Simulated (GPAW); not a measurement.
Two runs on RbH (Fm-3m).

The database entry behind the starting cell differs from later determinations by our own check (0.1 to 0.3 % short, probably kX units), so it need not match the best structure at ambient conditions.

Symmetry: Fm-3m, No. 225, cubic system. The conventional cell has a = 6.037 Å, b = 6.037 Å, c = 6.037 Å, α = 90.00°, β = 90.00°, γ = 90.00°. Nearest to Rb lie 6 H at 3.02 Å. Nearest to H lie 6 Rb at 3.02 Å. Farther neighbours are not listed.

```xyz
2
Lattice="0.0000 3.0185 3.0185 3.0185 0.0000 3.0185 3.0185 3.0185 0.0000" Properties=species:S:1:pos:R:3 pbc="T T T"
Rb    0.0000    0.0000    0.0000
H     3.0185    3.0185    3.0185
```

The cell and positions come from the Crystallography Open Database and are kept as given unless a step says otherwise.

The first (GPAW, G0W0 on LDA, PAW, 4×4×4 mesh, 229 bands, screening to 150 eV, Godby-Needs plasmon pole) moved the gap on the mesh from 2.54 eV to 5.15 eV.

Question: What gap does the second give (GPAW, G0W0 on LDA, extrapolated in the cutoff, PAW, 4×4×4 mesh, screening to 250 eV, Godby-Needs plasmon pole)?

5.23 eV, that is +0.08 eV from the first. 

These stock PAW sets were not made for GW.

In the G0W0, extrapolated in the cutoff run levels were corrected at 2 k points alone, so a gap called «on the mesh» is the least over those, and an edge elsewhere would be missed.

Measured cost of this study's runs, whether or not they are used above (GPAW, LDA, RbH, 2 atoms, cutoff 600 eV), all on 4 MPI ranks of Arm Neoverse V2, shared host:

| run | k-mesh | bands | screening cutoff | frequencies | wall time |
| --- | --- | --- | --- | --- | --- |
| SCF | 8×8×8 | – | – | – | 4.6 s |
| states at fixed density | 4×4×4 | 503 | – | – | 14 s |
| G0W0 | 4×4×4 | 229 | 150 eV | plasmon pole | 63 s |
| G0W0 | 4×4×4 | – | 250 eV | plasmon pole | 14 min |

Each time is that of one step. Some steps read the files of earlier runs, which need not all be listed here.

[Paths, hosts, dates, memory and timing lines, banners, echoed tables and standing remarks are left out of the program output.]

[Logs are printed without paths, hosts, clocks, repeated set-up lines and the standing remarks that a program may print on its own settings, such as how far it seeks lower states.]

[Runs of the session that timed out or met a known fault of the program may be left out.]

[Hosts, paths, dates, database ids (printed as entryN), source tags and the programs' standing remarks are cut or masked in the printed files.]
